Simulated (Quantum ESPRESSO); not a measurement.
# ZrO2 (P4_2/nmc): Raman and infrared activity

Wanted: vibrational spectra of ZrO2 (P4_2/nmc) from linear and non-linear response.

Method: DFT LDA, scalar-relativistic, plane waves, PseudoDojo norm-conserving pseudopotentials, in Quantum ESPRESSO 8.0 development, patched.

### Step 1. Starting point

It takes space group P4_2/nmc (No. 137, tetragonal). Conventional cell: a = 3.596 Å, b = 3.596 Å, c = 5.177 Å, α = 90.00°, β = 90.00°, γ = 90.00°. Nearest to Zr lie 8 O at 2.08 to 2.37 Å. O has 4 Zr at 2.08 to 2.37 Å nearest. Farther neighbours and most contacts between anions are not listed.

### Step 2. A probe with smearing

Before anything dear is run, a loose run with smearing shows whether this is a metal and how far the cell is from rest.

Input file probe.in:

```
 &control
    calculation='scf',
    prefix='x',
    outdir='./tmp',
    pseudo_dir='./pseudo',
    tprnfor=.true.,
    tstress=.true.,
    verbosity='high',
 /
 &system
    ibrav=0,
    nat=6,
    ntyp=2,
    ecutwfc=84.0,
    occupations='smearing',
    smearing='gaussian',
    degauss=0.01,
 /
 &electrons
    conv_thr=1.0d-07,
    mixing_beta=0.7,
    electron_maxstep=100,
 /
ATOMIC_SPECIES
 Zr     91.2240  Zr.upf
 O      15.9990  O.upf
CELL_PARAMETERS angstrom
     3.596100000    0.000000000    0.000000000
     0.000000000    3.596100000    0.000000000
     0.000000000    0.000000000    5.177000000
ATOMIC_POSITIONS crystal
 Zr     0.000000000   0.000000000   0.000000000
 Zr     0.500000000   0.500000000   0.500000000
 O      0.000000000   0.500000000   0.203000000
 O      0.000000000   0.500000000   0.703000000
 O      0.500000000   0.000000000   0.297000000
 O      0.500000000   0.000000000   0.797000000
K_POINTS automatic
 6 6 4 0 0 0
```

Launch:

```
> OMP_NUM_THREADS=1 mpirun -n 8 pw.x -nk 8 -in probe.in > probe.out
```

Log:

```text
[banners, grids, parts of the stress and lines that vanish by symmetry left out]
Program PWSCF v.8.0dev
     Message from routine setup:
     using ibrav=0 with symmetry is DISCOURAGED, use correct ibrav instead
[...]
kinetic-energy cutoff     =      84.0000  Ry
     charge density cutoff     =     336.0000  Ry
     scf convergence threshold =      1.0E-07
[...]
Exchange-correlation= SLA-PW-NOGX-NOGC
                           (   1   4   0   0   0   0   0)
[...]
16 Sym. Ops., with inversion, found ( 8 have fractional translation)
[...]
(     0          1          0      )
                  (     0          0          1      )
[...]
(  0.0000000  1.0000000  0.0000000 )
                  (  0.0000000  0.0000000  1.0000000 )
[...]
(     0         -1          0      )
[...]
c_bands: 1 eigenvalues not converged on the other pools
[...]
End of self-consistent calculation
[...]
the Fermi energy is    13.4756 ev
!    total energy              =    -335.72329997 Ry
[...]
convergence has been achieved in  11 iterations
[...]
atom    1 type  1   force =     0.00000000    0.00000000    0.00000000
     atom    2 type  1   force =     0.00000000    0.00000000    0.00000000
     atom    3 type  2   force =     0.00000000    0.00000000   -0.00311919
     atom    4 type  2   force =     0.00000000    0.00000000   -0.00311919
     atom    5 type  2   force =     0.00000000    0.00000000    0.00311919
     atom    6 type  2   force =     0.00000000    0.00000000    0.00311919
[...]
Total force =     0.006238     Total SCF correction =     0.000007
[...]
total   stress  (Ry/bohr**3)                   (kbar)     P=      -78.74
[...]
XML data file, charge density, pseudopotentials, collected wavefunctions

   JOB DONE.
```

The job ended after 13 s (8 MPI ranks of Arm Neoverse V2, shared host).

Read from the output:

- volume per atom: 11.16 Å³
- pressure: -7.874 GPa
- gap on the k-mesh: 3.931 eV

A gap of 3.9 eV opens on this mesh, so the crystal is taken as an insulator; the start stands at -7.9 GPa.

### Step 3. Relaxation

The relaxation runs at a cutoff a fifth above that of the response, since stress converges more slowly with the basis than frequencies do. Forces and stress are brought to rest with tight thresholds.

relax.in, as its differences from probe.in of step 2:

```diff
@@ -1,3 +1,3 @@
  &control
-    calculation='scf',
+    calculation='vc-relax',
     prefix='x',
@@ -7,3 +7,5 @@
     tstress=.true.,
-    verbosity='high',
+    forc_conv_thr=2.0d-05,
+    etot_conv_thr=1.0d-07,
+    nstep=40,
  /
@@ -13,11 +15,15 @@
     ntyp=2,
-    ecutwfc=84.0,
-    occupations='smearing',
-    smearing='gaussian',
-    degauss=0.01,
+    ecutwfc=101,
+    occupations='fixed',
+    nbnd=26,
  /
  &electrons
-    conv_thr=1.0d-07,
+    conv_thr=1.0d-11,
     mixing_beta=0.7,
     electron_maxstep=100,
+ /
+ &ions
+ /
+ &cell
+    press_conv_thr=0.2,
  /
```

Launch:

```
> OMP_NUM_THREADS=1 mpirun -n 8 pw.x -nk 8 -in relax.in > relax.out
```

Log:

```text
[banners, grids, parts of the stress and lines that vanish by symmetry left out]
[banner, memory and clock lines left out]
Program PWSCF v.8.0dev

[...]
kinetic-energy cutoff     =     101.0000  Ry
     charge density cutoff     =     404.0000  Ry
     scf convergence threshold =      1.0E-11
[...]
energy convergence thresh.=      1.0E-07
     force convergence thresh. =      2.0E-05
     press convergence thresh. =      2.0E-01
     Exchange-correlation= SLA-PW-NOGX-NOGC
                           (   1   4   0   0   0   0   0)
[...]
16 Sym. Ops., with inversion, found ( 8 have fractional translation)
[...]
number of k points=    30
[...]
c_bands: 3 eigenvalues not converged on the other pools
[...]
c_bands: 1 eigenvalues not converged on the other pools
[...]
End of self-consistent calculation
[...]
highest occupied, lowest unoccupied level (ev):    11.0065   14.9379
!    total energy              =    -335.72338679 Ry
[...]
convergence has been achieved in  17 iterations
[...]
atom    1 type  1   force =     0.00000000    0.00000000    0.00000000
     atom    2 type  1   force =     0.00000000    0.00000000   -0.00000000
     atom    3 type  2   force =     0.00000000    0.00000000   -0.00312009
     atom    4 type  2   force =     0.00000000    0.00000000   -0.00312009
     atom    5 type  2   force =     0.00000000    0.00000000    0.00312009
     atom    6 type  2   force =     0.00000000    0.00000000    0.00312009
     Total force =     0.006240     Total SCF correction =     0.000000
[...]
total   stress  (Ry/bohr**3)                   (kbar)     P=      -78.23
[...]
number of bfgs steps    =   0
[...]
CELL_PARAMETERS (angstrom)
[...]
ATOMIC_POSITIONS (crystal)
Zr               0.0000000000        0.0000000000        0.0000000000
Zr               0.5000000000        0.5000000000        0.5000000000
O                0.0000000000        0.5000000000        0.2026810736
O                0.0000000000        0.5000000000        0.7026810736
[...]
New effective cutoffs (rho, wfc):  415.21  103.85
[...]
End of self-consistent calculation
[...]
highest occupied, lowest unoccupied level (ev):    11.6507   15.7157
!    total energy              =    -335.72689921 Ry
[...]
convergence has been achieved in  10 iterations
[...]
atom    1 type  1   force =     0.00000000    0.00000000    0.00000000
     atom    2 type  1   force =     0.00000000    0.00000000    0.00000000
     atom    3 type  2   force =     0.00000000    0.00000000    0.00470238
     atom    4 type  2   force =     0.00000000    0.00000000    0.00470238
     atom    5 type  2   force =     0.00000000    0.00000000   -0.00470238
     atom    6 type  2   force =     0.00000000    0.00000000   -0.00470238
     Total force =     0.009405     Total SCF correction =     0.000000
[...]
total   stress  (Ry/bohr**3)                   (kbar)     P=       23.66
[...]
number of bfgs steps    =   1
[...]
CELL_PARAMETERS (angstrom)
[...]
ATOMIC_POSITIONS (crystal)
[...]
New effective cutoffs (rho, wfc):  412.51  103.18
[...]
End of self-consistent calculation
[...]
highest occupied, lowest unoccupied level (ev):    11.5068   15.5373
!    total energy              =    -335.72724925 Ry
[...]
convergence has been achieved in   9 iterations
[...]
number of bfgs steps    =   5
[...]
highest occupied, lowest unoccupied level (ev):    11.5614   15.5782
!    total energy              =    -335.72743029 Ry
[...]
convergence has been achieved in   9 iterations
[...]
Total force =     0.002340     Total SCF correction =     0.000001
[...]
total   stress  (Ry/bohr**3)                   (kbar)     P=       -0.54
[...]
number of bfgs steps    =   6
[...]
highest occupied, lowest unoccupied level (ev):    11.6092   15.6024
!    total energy              =    -335.72747276 Ry
[...]
convergence has been achieved in  10 iterations
[...]
Total force =     0.000616     Total SCF correction =     0.000000
[...]
total   stress  (Ry/bohr**3)                   (kbar)     P=        0.01
[...]
number of bfgs steps    =   7
[...]
New effective cutoffs (rho, wfc):  414.20  103.74
[...]
highest occupied, lowest unoccupied level (ev):    11.6241   15.6092
!    total energy              =    -335.72747569 Ry
[...]
convergence has been achieved in   9 iterations
[...]
Total force =     0.000037     Total SCF correction =     0.000000
[...]
total   stress  (Ry/bohr**3)                   (kbar)     P=        0.04
[...]
number of bfgs steps    =   8
[...]
CELL_PARAMETERS (angstrom)
[...]
ATOMIC_POSITIONS (crystal)
[...]
New effective cutoffs (rho, wfc):  414.20  103.74
[...]
End of self-consistent calculation
[...]
highest occupied, lowest unoccupied level (ev):    11.6245   15.6093
!    total energy              =    -335.72747570 Ry
[...]
convergence has been achieved in   6 iterations
[...]
atom    5 type  2   force =     0.00000000    0.00000000   -0.00000135
     atom    6 type  2   force =     0.00000000    0.00000000   -0.00000135
     Total force =     0.000003     Total SCF correction =     0.000000
[...]
total   stress  (Ry/bohr**3)                   (kbar)     P=        0.00
[...]
bfgs converged in  10 scf cycles and   9 bfgs steps
[...]
End of BFGS Geometry Optimization
     Final enthalpy           =    -335.7274756969 Ry
     File ./tmp/x.bfgs deleted, as requested
[...]
CELL_PARAMETERS (angstrom)
[...]
ATOMIC_POSITIONS (crystal)
[...]
O                0.5000000000        0.0000000000        0.2926839015
O                0.5000000000        0.0000000000        0.7926839015
[...]
Final scf calculation at the relaxed structure.
[...]
kinetic-energy cutoff     =     101.0000  Ry
     charge density cutoff     =     404.0000  Ry
     scf convergence threshold =      1.0E-13
[...]
press convergence thresh. =      2.0E-01
     Exchange-correlation= SLA-PW-NOGX-NOGC
                           (   1   4   0   0   0   0   0)
[...]
16 Sym. Ops., with inversion, found ( 8 have fractional translation)
[...]
number of k points=    30
[...]
c_bands:  1 eigenvalues not converged
     c_bands: 8 eigenvalues not converged on the other pools
[...]
End of self-consistent calculation
[...]
highest occupied, lowest unoccupied level (ev):    11.6245   15.6093
!    total energy              =    -335.72746828 Ry
[...]
convergence has been achieved in  17 iterations
[...]
atom    1 type  1   force =     0.00000000    0.00000000    0.00000000
     atom    2 type  1   force =     0.00000000    0.00000000    0.00000000
     atom    3 type  2   force =     0.00000000    0.00000000    0.00000149
     atom    4 type  2   force =     0.00000000    0.00000000    0.00000149
     atom    5 type  2   force =     0.00000000    0.00000000   -0.00000149
     atom    6 type  2   force =     0.00000000    0.00000000   -0.00000149
     Total force =     0.000003     Total SCF correction =     0.000000
[...]
total   stress  (Ry/bohr**3)                   (kbar)     P=        0.01
[...]
XML data file, charge density, pseudopotentials, collected wavefunctions
```

Run time: 2.4 min. Hardware: 8 MPI ranks.

Relaxation path:

```
step  energy less that of the first step (eV)  largest force (eV/Å)  pressure (GPa)  volume (Å³)
   1                                   0.0000                0.0802           -7.82        66.95
   2                                  -0.0478                0.1209            2.37        64.31
   3                                  -0.0526                0.0675           -0.15        64.90
   4                                  -0.0530                0.0630           -0.14        64.87
   5                                  -0.0535                0.0559           -0.12        64.84
   6                                  -0.0542                0.0455           -0.09        64.79
   7                                  -0.0550                0.0301           -0.05        64.72
   8                                  -0.0556                0.0079            0.00        64.62
   9                                  -0.0556                0.0005            0.00        64.59
  10                                  -0.0556                0.0000            0.00        64.59
  11                                  -0.0555                0.0000            0.00        64.59
```

```
conventional cell, symmetrised  before  after  change
                         a (Å)   3.596  3.556  -1.1 %
                         b (Å)   3.596  3.556  -1.1 %
                         c (Å)   5.177  5.108  -1.3 %
              volume (Å³/atom)   11.16  10.77  -3.5 %
```

The atoms that moved most (Å, as changes of fractional coordinates times the final cell):

```
atom     dx     dy      dz  length
  O4  0.000  0.000   0.022   0.022
  O6  0.000  0.000  -0.022   0.022
  O5  0.000  0.000  -0.022   0.022
  O3  0.000  0.000   0.022   0.022
```

The last row of the table of steps is pw.x's closing run on a basis chosen anew for the final cell, so its energy can jump.

This step gave:

* volume per atom: 10.77 Å³
* pressure: 3.33e-4 GPa
* gap on the k-mesh: 3.985 eV

The volume changes by -3.5 % from the cell with which this run began.

### Step 4. Self-consistent run for the response

The response is built on this ground state, so it is converged far tighter than an energy would need. With a gap, occupations are fixed, which also allows the response to an electric field.

Input file scf.in:

```
 &control
    calculation='scf',
    prefix='x',
    outdir='./tmp',
    pseudo_dir='./pseudo',
    tprnfor=.true.,
    tstress=.true.,
 /
 &system
    ibrav=0,
    nat=6,
    ntyp=2,
    ecutwfc=84.0,
    occupations='fixed',
    nbnd=26,
 /
 &electrons
    conv_thr=1.0d-12,
    mixing_beta=0.7,
    electron_maxstep=100,
 /
ATOMIC_SPECIES
 Zr     91.2240  Zr.upf
 O      15.9990  O.upf
CELL_PARAMETERS angstrom
     3.556031929    0.000000000    0.000000000
     0.000000000    3.556031929    0.000000000
     0.000000000    0.000000000    5.107822083
ATOMIC_POSITIONS crystal
 Zr     0.000000000   0.000000000   0.000000000
 Zr     0.500000000   0.500000000   0.500000000
 O      0.000000000   0.500000000   0.207316098
 O      0.000000000   0.500000000   0.707316098
 O      0.500000000   0.000000000   0.292683902
 O      0.500000000   0.000000000   0.792683902
K_POINTS automatic
 8 8 4 0 0 0
```

Launch:

```
> OMP_NUM_THREADS=1 mpirun -n 8 pw.x -nk 8 -in scf.in > scf.out
```

Log:

```text
[banners, grids, parts of the stress and lines that vanish by symmetry left out]
[banner, memory and clock lines left out]
Program PWSCF v.8.0dev

[...]
kinetic-energy cutoff     =      84.0000  Ry
     charge density cutoff     =     336.0000  Ry
     scf convergence threshold =      1.0E-12
[...]
Exchange-correlation= SLA-PW-NOGX-NOGC
                           (   1   4   0   0   0   0   0)
[...]
16 Sym. Ops., with inversion, found ( 8 have fractional translation)
[...]
number of k points=    45
[...]
c_bands: 5 eigenvalues not converged on the other pools
[...]
End of self-consistent calculation
[...]
highest occupied, lowest unoccupied level (ev):    11.6245   15.6093
!    total energy              =    -335.72738396 Ry
[...]
convergence has been achieved in  17 iterations
[...]
atom    1 type  1   force =     0.00000000    0.00000000    0.00000000
     atom    2 type  1   force =     0.00000000    0.00000000    0.00000000
     atom    3 type  2   force =     0.00000000    0.00000000   -0.00000011
     atom    4 type  2   force =     0.00000000    0.00000000   -0.00000011
     atom    5 type  2   force =     0.00000000    0.00000000    0.00000011
     atom    6 type  2   force =     0.00000000    0.00000000    0.00000011
     Total force =     0.000000     Total SCF correction =     0.000000
[...]
total   stress  (Ry/bohr**3)                   (kbar)     P=       -0.43
[...]
XML data file, charge density, pseudopotentials, collected wavefunctions
```

It took 26 s on 8 MPI ranks.

Numbers from this step:

```yaml
pressure: -0.04267 GPa
```

The cell stands at -0.043 GPa, close enough for phonons.

(Continued in part 2 of 3.)

[Host names and launcher messages were left out of these logs when they were recorded.]

[Logs are printed without paths, hosts, clocks, repeated set-up lines and the standing remarks that a program may print on its own settings, such as how far it seeks lower states.]

[Hosts, paths, dates, database ids (printed as entryN), source tags and the programs' standing remarks are cut or masked in the printed files.]
